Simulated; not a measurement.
# Zn_Al (0) in a 96-atom cell of AlN (P6_3mc), part 2 of 2

Wanted: the geometry of Zn_Al at charge 0 in AlN (P6_3mc), and the states that it brings. We take a cell of 96 host atoms with 1 Al taken out and 1 Zn put in.

Plane-wave PAW DFT, PBE; relaxation and single points of a defect supercell.

So far. Step 3 (Single point on the relaxed structure): Under PBE at the zone centre alone, the highest filled state is spin down, spread over 11 of 96 atoms, and the lowest empty one, 0.16 eV above it, is spin down, spread over 13 of 96 atoms.

## 4. One more run at this charge

A result that moves with a numerical setting isn't converged in it, so settings are changed against the first run's last step.

Input file q0_M1.try0/input.yaml:

```yaml
crystal:
  lattice:
    - [9.39088498, 5.42182997, 0.0]
    - [-9.39088498, 5.42182997, 0.0]
    - [0.0, 0.0, 10.03558267]
  atoms:
    - { symbol: Al, position: [-5.037e-05, 0.1668581, 0.25007661] }
    - { symbol: Al, position: [0.1666979, 0.00010935, 0.25007749] }
    - { symbol: Al, position: [0.33299802, 0.33315755, 0.24987706] }
    - { symbol: Al, position: [-0.00019394, 0.33329913, 0.49990558] }
    - { symbol: Al, position: [0.16637357, 0.16653585, 0.49931083] }
    - { symbol: Al, position: [0.33314089, -3.097e-05, 0.49990534] }
    - { symbol: "N", position: [-0.00019287, 0.33330173, 0.19028625] }
    - { symbol: "N", position: [0.16636069, 0.16652116, 0.19059267] }
    - { symbol: "N", position: [0.33314096, -3.164e-05, 0.19028603] }
    - { symbol: "N", position: [0.0008911, 0.1683418, 0.44066744] }
    - { symbol: "N", position: [0.16817958, 0.00105398, 0.44066721] }
    - { symbol: "N", position: [0.33303654, 0.33319966, 0.44080063] }
    - { symbol: Al, position: [0.00017123, 0.16712974, 0.74966332] }
    - { symbol: Al, position: [0.1669673, 0.0003344, 0.74966122] }
    - { symbol: Al, position: [0.33315307, 0.33331677, 0.74932764] }
    - { symbol: Al, position: [-0.00019336, 0.33330261, 0.99977025] }
    - { symbol: Al, position: [0.1663642, 0.16652547, 0.99991233] }
    - { symbol: Al, position: [0.33313951, -3.318e-05, 0.9997693] }
    - { symbol: "N", position: [-0.000194, 0.33330262, 0.69091635] }
    - { symbol: "N", position: [0.1665297, 0.16669446, 0.69067042] }
    - { symbol: "N", position: [0.33313801, -2.961e-05, 0.69091555] }
    - { symbol: "N", position: [-1.158e-05, 0.16680268, 0.9405925] }
    - { symbol: "N", position: [0.16663989, 0.00014946, 0.94059191] }
    - { symbol: "N", position: [0.33305461, 0.33321622, 0.94055117] }
    - { symbol: Al, position: [-5.128e-05, 0.66663228, 0.24987167] }
    - { symbol: Al, position: [0.166251, 0.49988611, 0.25007929] }
    - { symbol: Al, position: [0.33300017, 0.83338333, 0.25007925] }
    - { symbol: Al, position: [0.0010943, 0.83428666, 0.49926589] }
    - { symbol: Al, position: [0.1665719, 0.66663308, 0.49930991] }
    - { symbol: Al, position: [0.33185479, 0.49966799, 0.49927015] }
    - { symbol: "N", position: [6.475e-05, 0.83325889, 0.19036133] }
    - { symbol: "N", position: [0.16658879, 0.66663504, 0.19059526] }
    - { symbol: "N", position: [0.33288169, 0.49966668, 0.19036319] }
    - { symbol: "N", position: [-9.266e-05, 0.66663637, 0.44079764] }
    - { symbol: "N", position: [0.16476445, 0.4993461, 0.44066814] }
    - { symbol: "N", position: [0.33205475, 0.83392385, 0.44066926] }
    - { symbol: Al, position: [-0.00020618, 0.66663558, 0.74932695] }
    - { symbol: Al, position: [0.16597689, 0.49983712, 0.74966406] }
    - { symbol: Al, position: [0.33277641, 0.83343283, 0.74966124] }
    - { symbol: Al, position: [0.00038159, 0.83346391, 0.99959645] }
    - { symbol: Al, position: [0.16658274, 0.66663602, 0.9999116] }
    - { symbol: Al, position: [0.33256198, 0.49955406, 0.99960114] }
    - { symbol: "N", position: [0.00059084, 0.83367087, 0.69082773] }
    - { symbol: "N", position: [0.16641196, 0.66663413, 0.69067055] }
    - { symbol: "N", position: [0.3323531, 0.49955302, 0.69082866] }
    - { symbol: "N", position: [-0.00010732, 0.66663417, 0.94055276] }
    - { symbol: "N", position: [0.16630785, 0.49998365, 0.94059131] }
    - { symbol: "N", position: [0.33295624, 0.83328529, 0.94058963] }
    - { symbol: Al, position: [0.49972639, 0.16641301, 0.25007968] }
    - { symbol: Al, position: [0.66647404, 0.00011192, 0.24987598] }
    - { symbol: Al, position: [0.83322073, 0.33315956, 0.25008] }
    - { symbol: Al, position: [0.49951038, 0.33201889, 0.49926899] }
    - { symbol: Al, position: [0.66647355, 0.16673253, 0.49931188] }
    - { symbol: Al, position: [0.83412734, 0.00125246, 0.49926744] }
    - { symbol: "N", position: [0.49950649, 0.33304389, 0.19036022] }
    - { symbol: "N", position: [0.66647436, 0.16674931, 0.19059357] }
    - { symbol: "N", position: [0.83309612, 0.00022401, 0.19036175] }
    - { symbol: "N", position: [0.49918324, 0.16492686, 0.44066788] }
    - { symbol: "N", position: [0.66647208, 6.949e-05, 0.44079992] }
    - { symbol: "N", position: [0.83376164, 0.33221592, 0.44066882] }
    - { symbol: Al, position: [0.49967902, 0.16614298, 0.74966475] }
    - { symbol: Al, position: [0.66647272, -4.597e-05, 0.74932949] }
    - { symbol: Al, position: [0.83326814, 0.33293699, 0.74966297] }
    - { symbol: Al, position: [0.49939355, 0.33272514, 0.99959914] }
    - { symbol: Al, position: [0.66647356, 0.16674289, 0.9999128] }
    - { symbol: Al, position: [0.83330227, 0.00054222, 0.99960063] }
    - { symbol: "N", position: [0.49938938, 0.33251495, 0.69082735] }
    - { symbol: "N", position: [0.66647165, 0.16657435, 0.69067062] }
    - { symbol: "N", position: [0.833509, 0.00075497, 0.69082958] }
    - { symbol: "N", position: [0.49982069, 0.16646682, 0.94059244] }
    - { symbol: "N", position: [0.66647241, 5.225e-05, 0.94055288] }
    - { symbol: "N", position: [0.83312421, 0.3331188, 0.94059103] }
    - { symbol: Al, position: [0.49963279, 0.66663539, 0.2501978] }
    - { symbol: Al, position: [0.66647353, 0.49978962, 0.2501965] }
    - { symbol: Al, position: [0.83332024, 0.83347795, 0.25019932] }
    - { symbol: Al, position: [0.49882347, 0.83360172, 0.49926815] }
    - { symbol: Zn, position: [0.66647456, 0.66663219, 0.49706689] }
    - { symbol: Al, position: [0.83343604, 0.49898012, 0.49926713] }
    - { symbol: "N", position: [0.49984949, 0.83360076, 0.19036133] }
    - { symbol: "N", position: [0.66647332, 0.66663357, 0.19028931] }
    - { symbol: "N", position: [0.83344202, 0.50001168, 0.19035957] }
    - { symbol: "N", position: [0.48982227, 0.66663421, 0.43885141] }
    - { symbol: "N", position: [0.66647196, 0.48998467, 0.43884896] }
    - { symbol: "N", position: [0.84311989, 0.84328252, 0.43885342] }
    - { symbol: Al, position: [0.49752154, 0.66663383, 0.74957746] }
    - { symbol: Al, position: [0.66647218, 0.49768612, 0.74957611] }
    - { symbol: Al, position: [0.83542308, 0.8355858, 0.74957283] }
    - { symbol: Al, position: [0.49964295, 0.83371282, 0.9996005] }
    - { symbol: Al, position: [0.66647152, 0.66663451, 0.99919287] }
    - { symbol: Al, position: [0.83355275, 0.49980519, 0.99959684] }
    - { symbol: "N", position: [0.4994362, 0.83371857, 0.69082898] }
    - { symbol: "N", position: [0.66646994, 0.66663321, 0.70473544] }
    - { symbol: "N", position: [0.83355412, 0.49959751, 0.69082728] }
    - { symbol: "N", position: [0.49916379, 0.66663478, 0.94138748] }
    - { symbol: "N", position: [0.66647326, 0.49932571, 0.94138468] }
    - { symbol: "N", position: [0.83378304, 0.83394242, 0.94138533] }
  host:
    repeats: [2, 2, 2]
    atoms:
      - { symbol: Al, position: [0.0, 0.33333333, 0.50021897] }
      - { symbol: Al, position: [0.33333333, 0.0, 0.50021897] }
      # ... 10 more atoms of the perfect host
basis:
  ecutwfc: 420
  xc_grid: 1
hamiltonian:
  xc: pbe
kpoints:
  mp_grid: { grid: [1, 1, 1] }
magnetization:
  spin_polarized: true
  initial_magnetization: 1
  spin_locking: { lock_magnetization: hard }
scf:
  occupations: { method: fermi_dirac, width: 0.01 }
  convergence: { dr2_threshold: 1.0e-06 }
  max_iter: 100
output:
  forces: true
  eigenvalues: true
  charged_corrections:
    epsilon: [4.48, 4.48, 4.7]
    static_epsilon: [8.29, 8.29, 9.84]
    defect_position: [0.666667, 0.666667, 0.500109]
```

Command:

```
dft run input.yaml --threads 4 --pin off --max-ram 9420MiB --backend cpu --events-out ev --progress --plain --runs-dir out
```

The job ended after 50 s (4 threads of Arm Neoverse N1, shared host; peak memory 1.8 GiB).

The change under test: basis.xc_grid = 1 (was 2) and scf.convergence.dr2_threshold = 1e-06. Keys that steer the run, such as step limits, occupations and the start, can differ too, as the input shows.

The energy moves by -0.006 eV against the sound run on this structure.

From the caveats of place-levels on the PBE run of this state at the zone centre alone, each cut to its opening words:

- charge 0 (1 μB): its only k-point is the zone centre, where a defect's energies can be off by tenths of an eV or more
- charge 0 (1 μB): flagged: stability check not made

## 5. Outcome

| Quantity | Value |
| --- | --- |
| charge | 0 |
| total moment | 1.00 μB, locked in the input |
| energy gained in the first finished relaxation of this state as set up | 2.77 eV, from the randomly displaced start |
| largest displacement from the ideal sites | 0.14 Å |
| neighbours of Zn77 | N 2.00, N 2.00, N 2.00, N 2.08, Al 3.07, Al 3.07, Al 3.07, N 3.08, Al 3.13, Al 3.13, Al 3.13 Å |
| move of Zn77 off its site | 0.03 Å |
| highest filled state at the first k-point | spin down, spread over 11 of 96 atoms |
| lowest empty state at the first k-point | 0.16 eV above it, spin down, spread over 13 of 96 atoms |
| largest moment in an atom's sphere | 0.20 μB on N92 |
| largest contact hyperfine coupling | -22 MHz (67Zn, Zn77) |

**Reading.** At charge 0 the cell relaxes by 2.77 eV from its start (a figure that depends in part on that start) in its first finished relaxation; after the last one (PBE) atoms stand up to 0.14 Å from the ideal sites; at the first k-point the highest filled state is spread over 11 of 96 atoms and the lowest empty one lies 0.16 eV above it. place-levels (PBE) holds charge 0 at 1 μB. The energy fell by 2.771 eV from the randomly displaced start; against the sites as typed, N92 ends farthest off, by 0.14 Å, once the mean shift is taken out. Keep in mind: sampling at the zone centre alone can move energies of charged and open-shell states by tenths of an eV or more in cells of this size; PBE makes the gap too small and tends to spread out bound carriers.

[Logs are printed without paths, hosts, clocks, repeated set-up lines and the standing remarks that a program may print on its own settings, such as how far it seeks lower states.]

[Hosts, paths, dates, database ids (printed as entryN), source tags and the programs' standing remarks are cut or masked in the printed files.]

[A defect's name tells the site on which it was built; relaxed atoms can leave that site.]

[For some hosts the program warned that the k-mesh of the response run may be too coarse for force constants and the static dielectric constant; such warnings are not shown here.]
